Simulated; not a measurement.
# The self-interstitial O_i (6-fold void) in LiLaO2 (P2_1/c) at charge 0, part 2 of 2

One charge state (0) of a self-interstitial in LiLaO2 (P2_1/c), run in a cell of 64 host atoms with 1 O put in.

Plane-wave PAW DFT, PBEsol; relaxation and single points of a defect supercell.

So far: Set-up; Geometry, PBEsol.

### 2. Geometry, PBEsol (continued)

Level of this step: plane-wave PAW DFT, PBEsol; relaxation of all atoms of a defect supercell.

Relaxation path (22 of 23):

```
step  energy less that of the first step (eV)  largest force component (eV/Å)
   1                                   0.0000                          3.9589
   2                                  -1.7067                          2.1100
   3                                  -2.5944                          1.6983
   4                                  -3.1122                          1.7973
   5                                  -3.5721                          1.6310
   6                                  -3.5302                          3.7194
   7                                  -3.7573                          0.8747
   8                                  -3.8460                          0.4361
   9                                  -3.9260                          0.2370
  10                                  -3.9640                          0.5769
  11                                  -4.0412                          0.5267
  13                                  -4.2403                          0.3203
  14                                  -4.2967                          0.3053
  15                                  -4.3126                          0.1157
  16                                  -4.3050                          0.3667
  17                                  -4.3212                          0.0460
  18                                  -4.3259                          0.0428
  19                                  -4.3287                          0.0635
  20                                  -4.3310                          0.0632
  21                                  -4.3327                          0.0382
  22                                  -4.3334                          0.0210
  23                                  -4.3338                          0.0185
```

Relaxation steps 6, 16 were tried and not accepted.

The atoms that moved most (Å, from the sites as typed, ahead of the random displacement, the mean shift of all atoms taken out):

```
atom      dx      dy      dz  length
 O65  -1.735  -0.044  -0.579   1.830
 Li5  -0.131  -0.249  -0.809   0.856
Li13   0.197  -0.055   0.512   0.551
 Li4   0.177   0.023   0.480   0.513
 O61  -0.179   0.331   0.321   0.495
 Li9  -0.044   0.065  -0.333   0.342
 O49   0.056   0.094  -0.279   0.300
 Li1  -0.149   0.146   0.037   0.212
```

The largest force component ends at 0.0185 eV/Å, within the tolerance of 0.02 eV/Å. The energy fell by 4.33 eV, counted from the randomly displaced start.

Neighbours of O65 at the end:

```
atom  distance (Å)
 O61         1.458
 Li5         1.798
Li15         2.011
La17         2.475
La21         2.735
 Li1         2.741
 O55         2.787
 O49         2.835
```

Among the atoms that came to bonding distance: O61–O65 1.46 Å (from 2.02).

### 3. Single point

The relaxed structure is kept and the sampling changed to a 2×2×2 shifted mesh. This run also reports how far each state near the gap is spread.

The sampling is now a 2×2×2 shifted mesh.

Input file q0.point/input.yaml:

```yaml
crystal:
  checkpoint: "../q0.relax.run"
  host: checkpoint
basis:
  ecutwfc: 420
  xc_grid: 2
hamiltonian:
  xc: pbesol
kpoints:
  mp_grid: { grid: [2, 2, 2], shift: [0.5, 0.5, 0.5] }
scf:
  occupations: { method: fermi_dirac, width: 0.01 }
  max_iter: 80
output:
  forces: true
  eigenvalues: true
  charged_corrections:
    epsilon: [4.5, 4.58, 4.51]
    static_epsilon: [[20.94, 0.0, 1.74], [0.0, 19.87, 0.0], [1.74, 0.0, 23.55]]
    defect_position: [0.165651, 0.562447, 0.500362]
  eigenstates: { localisation: true }
  populations: true
  band_densities: [{ bands: [v1, v1] }, { bands: [c1, c1] }]
  write_density: true
  write_potential: true
  volumetric_format: npy
checkpoint:
  read: "../q0.relax.run"
  write: "../q0.point.run"
  compress: false
  write_wavefunctions: false
  write_every: 100000
```

Run with:

```console
$ dft run input.yaml --threads 4 --pin off --max-ram 7536MiB --backend cpu --events-out ev --progress --plain --runs-dir out
```

Numbers of over 12 decimals in the logs are rounded to 6 here.

What it wrote:

```text
[...]
crystal.checkpoint: the structure is that of <dir>, a `relax` run, at its step 23: its result, under pbesol at a charge of 0 e; 65 atoms read, 0 with a starting moment; crystal.structure_sha256 for this input is
La: projections on atomic orbitals take those of the free atom [Kr 4d10] 4f0 5s2 5p6 5d1 6s2, of charge +0.00 (hamiltonian.pseudopotentials.projection_atoms); the dataset's partial waves leave at most 1.9e-5 of an orbital's norm unspanned inside its sphere
[...]
Crystal: 65 atoms, lattice volume = 819.245 Å³
Basis set: ecut = 420 eV, 16015 PW (Γ), exchange–correlation on 150×128×150 points (8 copies of the dense FFT grid, shifted against one another)
Bands: 276, of which v1, the nominal top of the filled ones, is band 211 counted from 1 (210 counted from 0)
Symmetry: 1 space group operations
[...]
k-points: 4 of 8 (time reversal used)
[...]
iter 1 solved again at ethr=1.27e-7 eV; its pass at ethr=3.10e-3 eV (dr2=5.35e-4 eV) is discarded
[...]
SCF iter   6: F=-120434.831710 eV  HF=-120434.831710 eV  |F-HF|=1.50e-9  |Δ(HF+E_count)|=   3.80e-8  Δρ=8.68e-7  dr2=7.72e-9  ethr=2.37e-11  ⟨swp⟩=18.2  Hψ=7960  notcnv=0
SCF 1 converged in 6 iterations: F = -120434.831710 eV  dr2 = 7.72e-9
[...]
SCF converged after 6 iterations
Free energy (F): -120434.831710 eV
[...]
Internal energy: -120434.831710 eV  (E = F + TS)
E sigma→0 (E₀):  -120434.831710 eV
Fermi energy:    10.707614 eV
[...]
--- Forces (eV/Å), atoms counted from 1 ---
  atom   1  Li     0.00037446    -0.00154913     0.00013507
  atom   2  Li     0.00305920    -0.00193429    -0.00173254
  [... 2 atoms left out ...]
  atom   5  Li    -0.00248451     0.00149800    -0.00900478
  [... 11 atoms left out ...]
  atom  17  La    -0.00403597    -0.00617577    -0.00769581
  [... 4 atoms left out ...]
  atom  22  La     0.00367537    -0.00294174     0.00730440
  [... 11 atoms left out ...]
  atom  34  O      0.00082335    -0.00465407    -0.00183740
  [... 3 atoms left out ...]
  atom  38  O     -0.00010715    -0.00348484    -0.00035341
  [... 4 atoms left out ...]
  atom  43  O      0.00342126     0.00180952    -0.00548175
  [... 2 atoms left out ...]
  atom  46  O     -0.00742321     0.00853955    -0.00540394
  [... 14 atoms left out ...]
  atom  61  O     -0.00242345     0.00728778     0.00022974
  [... 3 atoms left out ...]
  atom  65  O      0.00403805    -0.00104522     0.00802728
  max |Σ_I F_I| component: 1.90e-5 eV/Å
--- Band table (eV) ---
[...]
[... further k-points left out ...]
--- Löwdin populations: 65 sites ---
  site symbol       q [e]
     0     Li      2.2623
     1     Li      2.2572
  [... 2 atoms left out ...]
     4     Li      2.2619
  [... 11 atoms left out ...]
    16     La     10.2135
  [... 4 atoms left out ...]
    21     La     10.2037
  [... 11 atoms left out ...]
    33      O      6.6702
  [... 3 atoms left out ...]
    37      O      6.6021
  [... 4 atoms left out ...]
    42      O      6.6546
  [... 2 atoms left out ...]
    45      O      6.5964
  [... 14 atoms left out ...]
    60      O      6.3162
  [... 3 atoms left out ...]
    64      O      6.4534
  spilling = 0.004453 (of n_electrons = 422.000000)
--- Band densities, each state counted as filled ---
  window                                       electrons  max residual (eV)  cut levels
  bands: [v1, v1]                               2.000000             3.0e-9           0
  bands: [c1, c1]                               2.000000             1.8e-4           0
```

Wall time 72 s (4 threads of Arm Neoverse V2, shared host); peak memory 4.2 GiB.

In the SCF lines HF is the Harris–Foulkes energy and dr2 the Hartree energy of the density residual, in eV; the loop may stop once dr2 is under the threshold and the program's other checks hold. Hψ counts applications of the Hamiltonian.

Under PBEsol at a 2×2×2 shifted mesh the largest force component on this structure is 0.01 eV/Å.

From eigenstates.tsv, first k-point; energies on the run's zero. The participation number counts the atoms that a state is spread over, of 65; bands count from 0.

```
spin  band  energy (eV)  occupation  participation  largest share on  share
both   205        8.477        2.00           34.0               O44   0.06
both   206        8.519        2.00           28.4               O53   0.09
both   207        8.539        2.00           32.0               O54   0.07
both   208        8.601        2.00           30.2               O59   0.07
both   209        8.658        2.00           31.3               O36   0.07
both   210        8.740        2.00            8.3               O65   0.26
both   211       12.670        0.00           25.0               O65   0.11
both   212       12.803        0.00           32.7              La23   0.08
both   213       12.848        0.00           43.4              La30   0.05
both   214       12.902        0.00           37.4              La32   0.06
both   215       12.961        0.00           39.0               O65   0.05
```

Under PBEsol at the first k-point of a 2×2×2 shifted mesh, the highest filled state is spread over 8 of 65 atoms, and the lowest empty one, 3.93 eV above it, is spread over 25 of 65 atoms.

Valence electrons by atom (Löwdin), nearest atoms first, with the excess over far atoms of the same element, which can also hold differences between inequivalent host sites (the log counts sites from 0):

```
atom  distance from the centre (Å)  electrons  excess
 O65                          1.83      6.453  -0.230
 O46                          1.96      6.596  -0.087
La22                          2.00     10.204  -0.044
 O34                          2.09      6.670  -0.014
La17                          2.16     10.213  -0.034
 O61                          2.32      6.316  -0.367
 Li5                          2.49      2.262   0.004
 O43                          2.61      6.655  -0.029
```

Smooth density of the highest filled band in the bc plane at fractional x = 0.166, through the centre, with atoms of Li and La and O within 0.45 Å of it.

Values in units of 1e-2 Å⁻³, 13 rows by 16 columns, each cell a mean:
```
0.0 0.0 0.0 0.0 0.1 0.1 0.0 0.1 0.1 0.0 0.0 0.1 0.1 0.0 0.0 0.0
0.0 0.0 0.0 0.4 1.0 0.1 0.0 0.1 0.1 0.0 0.0 0.0 0.0 0.2 0.3 0.1
0.0 0.0 0.0 0.1 0.1 0.0 0.0 0.1 0.1 0.1 0.0 0.0 0.0 0.4 0.6 0.2
0.0 0.0 0.0 0.0 0.0 0.0 0.0 0.1 0.4 1.0 0.7 0.1 0.0 0.1 0.1 0.0
0.0 0.0 0.1 0.1 0.1 0.0 0.0 0.1 0.2 1.5 0.5 0.0 0.0 0.1 0.0 0.0
0.0 0.0 0.1 0.2 0.1 0.0 0.0 0.0 0.0 0.0 0.0 0.1 0.3 0.1 0.0 0.1
0.0 0.0 0.0 0.2 0.1 0.1 0.1 0.2 0.3 0.2 0.1 0.0 0.1 0.0 0.0 0.1
0.1 0.1 0.0 0.1 0.7 4.8 2.7 3.9 0.9 0.1 0.1 0.2 0.9 0.4 0.0 0.2
0.1 0.1 0.0 0.1 1.7 8.1 2.9 1.8 0.1 0.0 0.2 1.8 2.9 0.4 0.0 0.2
0.1 0.3 0.1 0.0 0.1 0.1 0.1 0.2 0.0 0.0 0.1 0.2 0.1 0.0 0.0 0.0
1.0 3.6 0.4 0.0 0.0 0.1 0.1 0.0 0.0 0.0 0.0 0.0 0.0 0.0 0.0 0.0
1.0 1.2 0.1 0.0 0.1 0.1 0.1 0.2 0.0 0.0 0.0 0.0 0.1 0.0 0.0 0.1
0.1 0.0 0.0 0.0 0.1 0.0 0.1 0.1 0.0 0.0 0.0 0.2 0.4 0.1 0.0 0.0
```
Columns run along b (9.6 Å), rows up along c (11.0 Å). Atoms in or near the plane, at fractional coordinates: Li at (0.14, 0.65), Li at (0.68, 0.15), La at (0.75, 0.57), La at (0.01, 0.39), La at (0.50, 0.89), O at (0.06, 0.17), O at (0.55, 0.67), O at (0.20, 0.83), O at (0.71, 0.33), O at (0.93, 0.85), O at (0.35, 0.34).

Smooth density of the lowest empty band in the bc plane at fractional x = 0.166, through the centre, with atoms of Li and La and O within 0.45 Å of it.

Ten steps, logarithmic in the rise over the least value, from '_' (0.00 Å⁻³) to '@' (0.15 Å⁻³), each cell a mean:
```
::::::::::::....________..::--::..______________..::::
..........______________::::----::......__________....
__________::::..______..--==------::....__________..__
________..--::________..----------::....________::--..
______......________..----::..::::..____________::::..
____......________..::----..__......__________________
____....________....::::..__..::::..__________________
__________________......____::--::..........::..______
____________________..______....____..::::----..______
________________________........__..::::----::________
____________________..::----::::::::::::----..________
::::....____________..::::::::::::::::::--::________..
--::::..________________......::::::::::..________..::
--::::..........__..==++==..__..::::......________..--
------::::........**@@@@**..__..::::..::--::______::--
--==----::..____--##@@%%==__..::::....::::________..--
::::::::..______..====::................______..::--::
__..::..__________..::::..........__________..::----::
__::--..__________..::::..........________..::----::..
__--::............::::::......____________..::::::::__
__..______..::----::........________________........__
......__....::====::..________________________........
--::::::::----====::________..........__________..::--
----::::----====::______..::::::::..____________::----
```
Columns run along b (9.6 Å), rows up along c (11.0 Å). Atoms in or near the plane, at fractional coordinates: Li at (0.14, 0.65), Li at (0.68, 0.15), La at (0.75, 0.57), La at (0.01, 0.39), La at (0.50, 0.89), O at (0.06, 0.17), O at (0.55, 0.67), O at (0.20, 0.83), O at (0.71, 0.33), O at (0.93, 0.85), O at (0.35, 0.34).

Electrostatic potential energy in the bc plane at fractional x = 0.166, through the centre, with atoms of Li and La and O within 0.45 Å of it. With pseudopotentials it is smooth inside the atoms' cores, unlike the true potential.

Values in eV, 13 rows by 16 columns, each cell a mean:
```
 12  12  11  10   9  11   6 -12 -22  -9   9  12  12  10   9  11
 13  12  12 -11  -9   9 -16 -26 -26 -14   9  13  13  12  -1   4
 12  12  11   4  10   8  -9 -20  -9   7  12  13  13   5 -16   5
 12  10   1   3  11  11   9  10   3 -19   1  12   9   7   9  12
 12   2 -15   1  12  13  11  11   0  -7   9  -4 -24 -26  -3  11
 12  10  10  12  12   9   5   7  11  12   4 -25 -31 -25   3  12
 -1   3  10  13  12   8   6   9  12  12   7  -4  -5   5  10   6
-28 -19   7  12  13   8  -6   7  13  13  12   7  -1  10  -2 -25
-26  -4  10  13  13  -2 -15   9  13  13  12 -12 -11   8 -16 -30
  6   3  10  13  12   9   9  12  13  13  12   9  11  10   4   0
 -7 -27   1   7  -7 -13   0  11  13  11  -6 -14   6  12  12  12
  7   7   8 -15 -33 -32  -3  11  13   9  -5   0  11  12  10  10
 11  12   7 -10 -18  -5   9  11  10   9  11   9   8   9   4   7
```
Columns run along b (9.6 Å; values clipped at the 3rd and 97th percentile), rows up along c (11.0 Å). Atoms in or near the plane, at fractional coordinates: Li at (0.14, 0.65), Li at (0.68, 0.15), La at (0.75, 0.57), La at (0.01, 0.39), La at (0.50, 0.89), O at (0.06, 0.17), O at (0.55, 0.67), O at (0.20, 0.83), O at (0.71, 0.33), O at (0.93, 0.85), O at (0.35, 0.34).

### 4. Outcome

| Quantity | Value |
| --- | --- |
| charge | 0 |
| total moment | none, the run has no spin polarisation |
| energy gained in the first finished relaxation of this state as set up | 4.33 eV, from the start as set up |
| largest displacement from the places given at the start | 1.83 Å |
| neighbours of O65 | O 1.46, Li 1.80, Li 2.01, La 2.48, La 2.73, Li 2.74, O 2.79 Å |
| highest filled state at the first k-point | spread over 8 of 65 atoms |
| lowest empty state at the first k-point | 3.93 eV above it, spread over 25 of 65 atoms |

**Reading.** At charge 0 the cell relaxes by 4.33 eV from its start (a figure that depends in part on that start) in its first finished relaxation; after the last one (PBEsol) atoms stand up to 1.83 Å from the places given at the start; at the first k-point the highest filled state is spread over 8 of 65 atoms and the lowest empty one lies 3.93 eV above it. The energy fell by 4.334 eV from the randomly displaced start; against the sites as typed, O65 ends farthest off, by 1.83 Å, once the mean shift is taken out. O65 ends 1.83 Å from where it was put, so the defect's name tells the start alone. Keep in mind: PBEsol makes the gap too small and tends to spread out bound carriers; spin–orbit coupling, which can matter with heavy atoms, is left out.

[Logs are printed without paths, hosts, clocks, repeated set-up lines and the standing remarks that a program may print on its own settings, such as how far it seeks lower states.]

[Hosts, paths, dates, database ids (printed as entryN), source tags and the programs' standing remarks are cut or masked in the printed files.]

[A defect's name tells the site on which it was built; relaxed atoms can leave that site.]

[For some hosts the program warned that the k-mesh of the response run may be too coarse for force constants and the static dielectric constant; such warnings are not shown here.]
